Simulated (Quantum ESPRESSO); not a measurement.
## AlCr2: parallel and opposed starts

Aim: find out which collinear order of AlCr2 costs least.

Main program and level: Quantum ESPRESSO 7.5; LDA; plane waves with GBRV 1.5 LDA potentials, no spin-orbit coupling.

**1. Starting point**

It takes space group I4/mmm (No. 139, tetragonal). Conventional cell: a = 2.931 Å, b = 2.931 Å, c = 8.626 Å, α = 90.00°, β = 90.00°, γ = 90.00°. Nearest to Al lie 10 Cr at 2.61 to 2.72 Å. Nearest to Cr lie 4 Cr at 2.36 Å and 5 Al at 2.61 to 2.72 Å. Farther neighbours are not listed.

The cell comes from Materials Project 2023-11-01, a database of computed structures, and need not be the stable phase.

**2. Run 1, typed as ferro ++**

The signs are those of the starting moments on the seeded atoms, the atoms that are given a moment.

The input, pw.in:

```
&CONTROL
  calculation = 'scf'
  prefix = 'pwscf'
  outdir = './tmp'
  pseudo_dir = './pseudo'
  disk_io = 'nowf'
/
&SYSTEM
  ibrav = 0
  nat = 3
  ntyp = 2
  ecutwfc = 40
  ecutrho = 280
  nbnd = 26
  occupations = 'smearing'
  smearing = 'fd'
  degauss = 0.00734986
  nspin = 2
  starting_magnetization(1) = 0
  starting_magnetization(2) = 0.1786
/
&ELECTRONS
  conv_thr = 6d-09
  electron_maxstep = 150
  mixing_beta = 0.3
/
ATOMIC_SPECIES
Al     26.9815 al_lda_v1.uspp.F.UPF
Cr     51.9961 cr_lda_v1.5.uspp.F.UPF
CELL_PARAMETERS angstrom
  -1.4653896680    1.4653896680    4.3128422586
   1.4653896680   -1.4653896680    4.3128422586
   1.4653896680    1.4653896680   -4.3128422586
ATOMIC_POSITIONS crystal
Al      0.0000000000    0.0000000000    0.0000000000
Cr      0.3154927300    0.3154927300    0.0000000000
Cr      0.6845072700    0.6845072700    0.0000000000
K_POINTS automatic
12 12 12 0 0 0
```

Run with:

```
$ OMP_NUM_THREADS=1 mpirun -n 4 pw.x -nk 4 -in pw.in > pw.out
```

What it wrote:

```text
Program PWSCF v.7.5 starts

     Message from routine setup:
     using ibrav=0 with symmetry is DISCOURAGED, use correct ibrav instead

     K-points division:     npool     =       4
     Subspace diagonalization in iterative solution of the eigenvalue problem:

     G-vector sticks info
     --------------------
     sticks:   dense  smooth     PW     G-vecs:    dense   smooth      PW
     Sum        1419     811    321                19719     8529    2105

     Using Slab Decomposition

     bravais-lattice index     =            0
     lattice parameter (alat)  =       9.0422  a.u.
     unit-cell volume          =     249.9922 (a.u.)^3
     number of atoms/cell      =            3
     number of atomic types    =            2
     number of electrons       =        31.00
     number of Kohn-Sham states=           26
     kinetic-energy cutoff     =      40.0000  Ry
     charge density cutoff     =     280.0000  Ry
     scf convergence threshold =      6.0E-09
     mixing beta               =       0.3000
     number of iterations used =            8  plain     mixing
     Exchange-correlation=  SLA  PZ   NOGX NOGC
                           (   1   1   0   0   0   0   0)

     celldm(1)=   9.042165  celldm(2)=   0.000000  celldm(3)=   0.000000
     celldm(4)=   0.000000  celldm(5)=   0.000000  celldm(6)=   0.000000

     crystal axes: (cart. coord. in units of alat)
               a(1) = (  -0.306252   0.306252   0.901343 )
               a(2) = (   0.306252  -0.306252   0.901343 )
               a(3) = (   0.306252   0.306252  -0.901343 )

     reciprocal axes: (cart. coord. in units 2 pi/alat)
               b(1) = (  0.000000  1.632640  0.554728 )
               b(2) = (  1.632640  0.000000  0.554728 )
               b(3) = (  1.632640  1.632640  0.000000 )

     PseudoPot. # 1 for Al read from file:
     al_lda_v1.uspp.F.UPF
     Pseudo is Ultrasoft + core correction, Zval =  3.0
     Generated by new atomic code, or converted to UPF format
     Using radial grid of  893 points,  3 beta functions with:
                l(1) =   0
                l(2) =   1
                l(3) =   2
     Q(r) pseudized with  8 coefficients,  rinner =    0.900   0.900   0.900
                                                       0.900   0.900

     PseudoPot. # 2 for Cr read from file:
     cr_lda_v1.5.uspp.F.UPF
     Pseudo is Ultrasoft + core correction, Zval = 14.0
     Generated by new atomic code, or converted to UPF format
     Using radial grid of  857 points,  6 beta functions with:
                l(1) =   0
                l(2) =   0
                l(3) =   1
                l(4) =   1
                l(5) =   2
                l(6) =   2
     Q(r) pseudized with  8 coefficients,  rinner =    0.950   0.950   0.950
                                                       0.950   0.950

     atomic species   valence    mass     pseudopotential
     Al                3.00    26.98150     Al( 1.00)
     Cr               14.00    51.99610     Cr( 1.00)

     Starting magnetic structure
     atomic species   magnetization
     Al              0.000
     Cr              0.179

     16 Sym. Ops., with inversion, found

   Cartesian axes

     site n.     atom                  positions (alat units)
         1        Al     tau(   1) = (   0.0000000   0.0000000   0.0000000  )
         2        Cr     tau(   2) = (  -0.0000000  -0.0000000   0.5687342  )
         3        Cr     tau(   3) = (   0.0000000   0.0000000   1.2339514  )

     number of k points=   163  Fermi-Dirac smearing, width (Ry)=  0.0073

     Number of k-points >= 100: set verbosity='high' to print them.

     Dense  grid:    19719 G-vectors     FFT dimensions: (  50,  50,  50)

     Smooth grid:     8529 G-vectors     FFT dimensions: (  40,  40,  40)

     Check: negative core charge=   -0.000007
     Generating pointlists ...
     new r_m :   0.2253 (alat units)  2.0368 (a.u.) for type    1
     new r_m :   0.2035 (alat units)  1.8399 (a.u.) for type    2

     Initial potential from superposition of free atoms

     starting charge      28.9978, renormalised to      31.0000

     negative rho (up, down):  2.677E-04 1.846E-04
     Starting wfcs are   24 randomized atomic wfcs +    2 random wfcs

     Self-consistent Calculation

     iteration #  1     ecut=    40.00 Ry     beta= 0.30
     Davidson diagonalization with overlap
     ethr =  1.00E-02,  avg # of iterations =  5.4

     negative rho (up, down):  3.760E-04 6.471E-04

     total energy              =    -356.40558610 Ry
     estimated scf accuracy    <       5.54141831 Ry

     total magnetization       =     1.15 Bohr mag/cell
     absolute magnetization    =     1.26 Bohr mag/cell

     iteration #  2     ecut=    40.00 Ry     beta= 0.30
     Davidson diagonalization with overlap
     ethr =  1.00E-02,  avg # of iterations =  2.1

     negative rho (up, down):  2.223E-04 6.414E-04

     total energy              =    -357.47303298 Ry
     estimated scf accuracy    <       0.88310455 Ry

     total magnetization       =     1.98 Bohr mag/cell
     absolute magnetization    =     2.08 Bohr mag/cell

     iteration #  3     ecut=    40.00 Ry     beta= 0.30
     Davidson diagonalization with overlap
     ethr =  2.85E-03,  avg # of iterations =  1.2

     negative rho (up, down):  9.971E-05 8.086E-04

     total energy              =    -357.61040236 Ry
     estimated scf accuracy    <       0.10522562 Ry

     total magnetization       =     1.34 Bohr mag/cell
     absolute magnetization    =     1.49 Bohr mag/cell

     [... further iterations left out ...]

     iteration # 11     ecut=    40.00 Ry     beta= 0.30
     Davidson diagonalization with overlap
     ethr =  2.56E-08,  avg # of iterations =  1.7

     negative rho (up, down):  2.019E-04 2.045E-04

     total energy              =    -357.65264956 Ry
     estimated scf accuracy    <       0.00000101 Ry

     total magnetization       =    -0.01 Bohr mag/cell
     absolute magnetization    =     0.01 Bohr mag/cell

     iteration # 12     ecut=    40.00 Ry     beta= 0.30
     Davidson diagonalization with overlap
     ethr =  3.26E-09,  avg # of iterations =  2.1

     negative rho (up, down):  2.028E-04 2.034E-04

     total energy              =    -357.65265247 Ry
     estimated scf accuracy    <       0.00000031 Ry

     total magnetization       =     0.00 Bohr mag/cell
     absolute magnetization    =     0.01 Bohr mag/cell

     iteration # 13     ecut=    40.00 Ry     beta= 0.30
     Davidson diagonalization with overlap
     ethr =  9.99E-10,  avg # of iterations =  1.6

     negative rho (up, down):  2.031E-04 2.030E-04

     total energy              =    -357.65265272 Ry
     estimated scf accuracy    <       0.00000005 Ry

     total magnetization       =     0.00 Bohr mag/cell
     absolute magnetization    =     0.00 Bohr mag/cell

     iteration # 14     ecut=    40.00 Ry     beta= 0.30
     Davidson diagonalization with overlap
     ethr =  1.47E-10,  avg # of iterations =  2.0

     negative rho (up, down):  2.031E-04 2.030E-04

     Magnetic moment per site  (integrated on atomic sphere of radius R)
     atom   1 (R=0.225)  charge=  1.5148  magn=  0.0000
     atom   2 (R=0.203)  charge= 12.0099  magn= -0.0000
     atom   3 (R=0.203)  charge= 12.0099  magn= -0.0000

     End of self-consistent calculation

     Number of k-points >= 100: set verbosity='high' to print the bands.

     the Fermi energy is    15.1341 ev

!    total energy              =    -357.65265276 Ry
     estimated scf accuracy    <          8.9E-10 Ry
     smearing contrib. (-TS)   =      -0.00599994 Ry
     internal energy E=F+TS    =    -357.64665282 Ry

     The total energy is F=E-TS. E is the sum of the following terms:
     one-electron contribution =    -190.67201501 Ry
     hartree contribution      =     109.75454605 Ry
     xc contribution           =     -48.72677088 Ry
     ewald contribution        =    -228.00241297 Ry

     total magnetization       =    -0.00 Bohr mag/cell
     absolute magnetization    =     0.00 Bohr mag/cell

     convergence has been achieved in  14 iterations

=------------------------------------------------------------------------------=
   JOB DONE.
=------------------------------------------------------------------------------=
```

It took 65 s on 4 MPI ranks of AMD EPYC 9R14 (Zen 4), shared host; peak memory 0.48 GiB.

The spin moment in the atom's sphere vanishes on all atoms.

Numbers from this step:

```yaml
smearing_term_ts: 0.08163 eV
magnetization: 0 μB
absolute_magnetization: 0 μB
final_state: non-magnetic
```

**3. Run 2 (antiferro +−)**

pw.in: that of step 2 with these lines changed.

```diff
@@ -10,6 +10,6 @@
   nat = 3
-  ntyp = 2
+  ntyp = 3
   ecutwfc = 40
   ecutrho = 280
-  nbnd = 26
+  nbnd = 23
   occupations = 'smearing'
@@ -20,2 +20,3 @@
   starting_magnetization(2) = 0.1786
+  starting_magnetization(3) = -0.1786
 /
@@ -28,3 +29,4 @@
 Al     26.9815 al_lda_v1.uspp.F.UPF
-Cr     51.9961 cr_lda_v1.5.uspp.F.UPF
+Cr1    51.9961 cr_lda_v1.5.uspp.F.UPF
+Cr2    51.9961 cr_lda_v1.5.uspp.F.UPF
 CELL_PARAMETERS angstrom
@@ -35,4 +37,4 @@
 Al      0.0000000000    0.0000000000    0.0000000000
-Cr      0.3154927300    0.3154927300    0.0000000000
-Cr      0.6845072700    0.6845072700    0.0000000000
+Cr1     0.3154927300    0.3154927300    0.0000000000
+Cr2     0.6845072700    0.6845072700    0.0000000000
 K_POINTS automatic
```

What it wrote:

```text
[banner, memory and clock lines left out]
Program PWSCF v.7.5 starts

     Message from routine setup:
     using ibrav=0 with symmetry is DISCOURAGED, use correct ibrav instead

     bravais-lattice index     =            0
     lattice parameter (alat)  =       9.0422  a.u.
     unit-cell volume          =     249.9922 (a.u.)^3
     number of atoms/cell      =            3
     number of atomic types    =            3
     number of electrons       =        31.00
     number of Kohn-Sham states=           23
     kinetic-energy cutoff     =      40.0000  Ry
     charge density cutoff     =     280.0000  Ry
     scf convergence threshold =      6.0E-09
     mixing beta               =       0.3000
     number of iterations used =            8  plain     mixing
     Exchange-correlation=  SLA  PZ   NOGX NOGC
                           (   1   1   0   0   0   0   0)

     celldm(1)=   9.042165  celldm(2)=   0.000000  celldm(3)=   0.000000
     celldm(4)=   0.000000  celldm(5)=   0.000000  celldm(6)=   0.000000

     crystal axes: (cart. coord. in units of alat)
               a(1) = (  -0.306252   0.306252   0.901343 )
               a(2) = (   0.306252  -0.306252   0.901343 )
               a(3) = (   0.306252   0.306252  -0.901343 )

     reciprocal axes: (cart. coord. in units 2 pi/alat)
               b(1) = (  0.000000  1.632640  0.554728 )
               b(2) = (  1.632640  0.000000  0.554728 )
               b(3) = (  1.632640  1.632640  0.000000 )

     PseudoPot. # 1 for Al read from file:
     al_lda_v1.uspp.F.UPF
     Pseudo is Ultrasoft + core correction, Zval =  3.0

     PseudoPot. # 2 for Cr read from file:
     cr_lda_v1.5.uspp.F.UPF
     Pseudo is Ultrasoft + core correction, Zval = 14.0

     PseudoPot. # 3 for Cr read from file:
     cr_lda_v1.5.uspp.F.UPF
     Pseudo is Ultrasoft + core correction, Zval = 14.0

     atomic species   valence    mass     pseudopotential
     Al                3.00    26.98150     Al( 1.00)
     Cr1              14.00    51.99610     Cr( 1.00)
     Cr2              14.00    51.99610     Cr( 1.00)

     Starting magnetic structure
     atomic species   magnetization
     Al              0.000
     Cr1             0.179
     Cr2            -0.179

      8 Sym. Ops. (no inversion) found

   Cartesian axes

     site n.     atom                  positions (alat units)
         1        Al     tau(   1) = (   0.0000000   0.0000000   0.0000000  )
         2        Cr1    tau(   2) = (  -0.0000000  -0.0000000   0.5687342  )
         3        Cr2    tau(   3) = (   0.0000000   0.0000000   1.2339514  )

     number of k points=   163  Fermi-Dirac smearing, width (Ry)=  0.0073

     Number of k-points >= 100: set verbosity='high' to print them.

     Dense  grid:    19719 G-vectors     FFT dimensions: (  50,  50,  50)

     Smooth grid:     8529 G-vectors     FFT dimensions: (  40,  40,  40)

     Check: negative core charge=   -0.000007
     Generating pointlists ...
     new r_m :   0.2253 (alat units)  2.0368 (a.u.) for type    1
     new r_m :   0.2035 (alat units)  1.8399 (a.u.) for type    2
     new r_m :   0.2035 (alat units)  1.8399 (a.u.) for type    3

     Initial potential from superposition of free atoms

     starting charge      28.9978, renormalised to      31.0000

     negative rho (up, down):  2.261E-04 2.261E-04
     Starting wfcs are   24 randomized atomic wfcs

     Self-consistent Calculation

     iteration #  1     ecut=    40.00 Ry     beta= 0.30
     Davidson diagonalization with overlap
     ethr =  1.00E-02,  avg # of iterations =  4.6

     negative rho (up, down):  5.192E-04 5.192E-04

     total energy              =    -356.52136819 Ry
     estimated scf accuracy    <       5.26412322 Ry

     total magnetization       =     0.00 Bohr mag/cell
     absolute magnetization    =     1.59 Bohr mag/cell

     iteration #  2     ecut=    40.00 Ry     beta= 0.30
     Davidson diagonalization with overlap
     ethr =  1.00E-02,  avg # of iterations =  2.4

     negative rho (up, down):  5.221E-04 5.221E-04

     total energy              =    -357.54586352 Ry
     estimated scf accuracy    <       0.62933342 Ry

     total magnetization       =     0.00 Bohr mag/cell
     absolute magnetization    =     3.03 Bohr mag/cell

     [... further iterations left out ...]

     iteration # 15     ecut=    40.00 Ry     beta= 0.30
     Davidson diagonalization with overlap
     ethr =  1.25E-09,  avg # of iterations =  2.8

     negative rho (up, down):  2.030E-04 2.030E-04

     total energy              =    -357.65265228 Ry
     estimated scf accuracy    <       0.00000004 Ry

     total magnetization       =    -0.00 Bohr mag/cell
     absolute magnetization    =     0.01 Bohr mag/cell

     iteration # 16     ecut=    40.00 Ry     beta= 0.30
     Davidson diagonalization with overlap
     ethr =  1.33E-10,  avg # of iterations =  3.2

     negative rho (up, down):  2.031E-04 2.030E-04

     Magnetic moment per site  (integrated on atomic sphere of radius R)
     atom   1 (R=0.225)  charge=  1.5148  magn=  0.0000
     atom   2 (R=0.203)  charge= 12.0099  magn=  0.0004
     atom   3 (R=0.203)  charge= 12.0100  magn= -0.0004

     End of self-consistent calculation

     Number of k-points >= 100: set verbosity='high' to print the bands.

     the Fermi energy is    15.1341 ev

!    total energy              =    -357.65265276 Ry
     estimated scf accuracy    <          1.6E-09 Ry
     smearing contrib. (-TS)   =      -0.00599994 Ry
     internal energy E=F+TS    =    -357.64665282 Ry

     The total energy is F=E-TS. E is the sum of the following terms:
     one-electron contribution =    -190.67200046 Ry
     hartree contribution      =     109.75453311 Ry
     xc contribution           =     -48.72677250 Ry
     ewald contribution        =    -228.00241297 Ry

     total magnetization       =    -0.00 Bohr mag/cell
     absolute magnetization    =     0.00 Bohr mag/cell

     convergence has been achieved in  16 iterations
```

Run time: 72 s. Hardware: 4 MPI ranks; peak memory 0.47 GiB.

Spin moment in the atom's sphere by atom:

```
atom  spin moment in the atom's sphere (μB)
 Al1                                 0.0000
 Cr2                                 0.0004
 Cr3                                -0.0004
```

Numbers from this step:

```
smearing term TS       : 0.08163 eV
magnetization          : 0 μB
absolute magnetization : 0 μB
final state            : non-magnetic
```

[end of part 1 of 2]

[Logs and program files are shortened in this print: banners, set-up blocks, solver, clock and traceback lines can be left out without a mark of their own.]

[Logs are printed without paths, hosts, clocks, repeated set-up lines and the standing remarks that a program may print on its own settings, such as how far it seeks lower states.]

[Hosts, paths, dates, database ids (printed as entryN), source tags and the programs' standing remarks are cut or masked in the printed files.]

[Where a cell is said to come from a database of computed structures, the database is the Materials Project.]
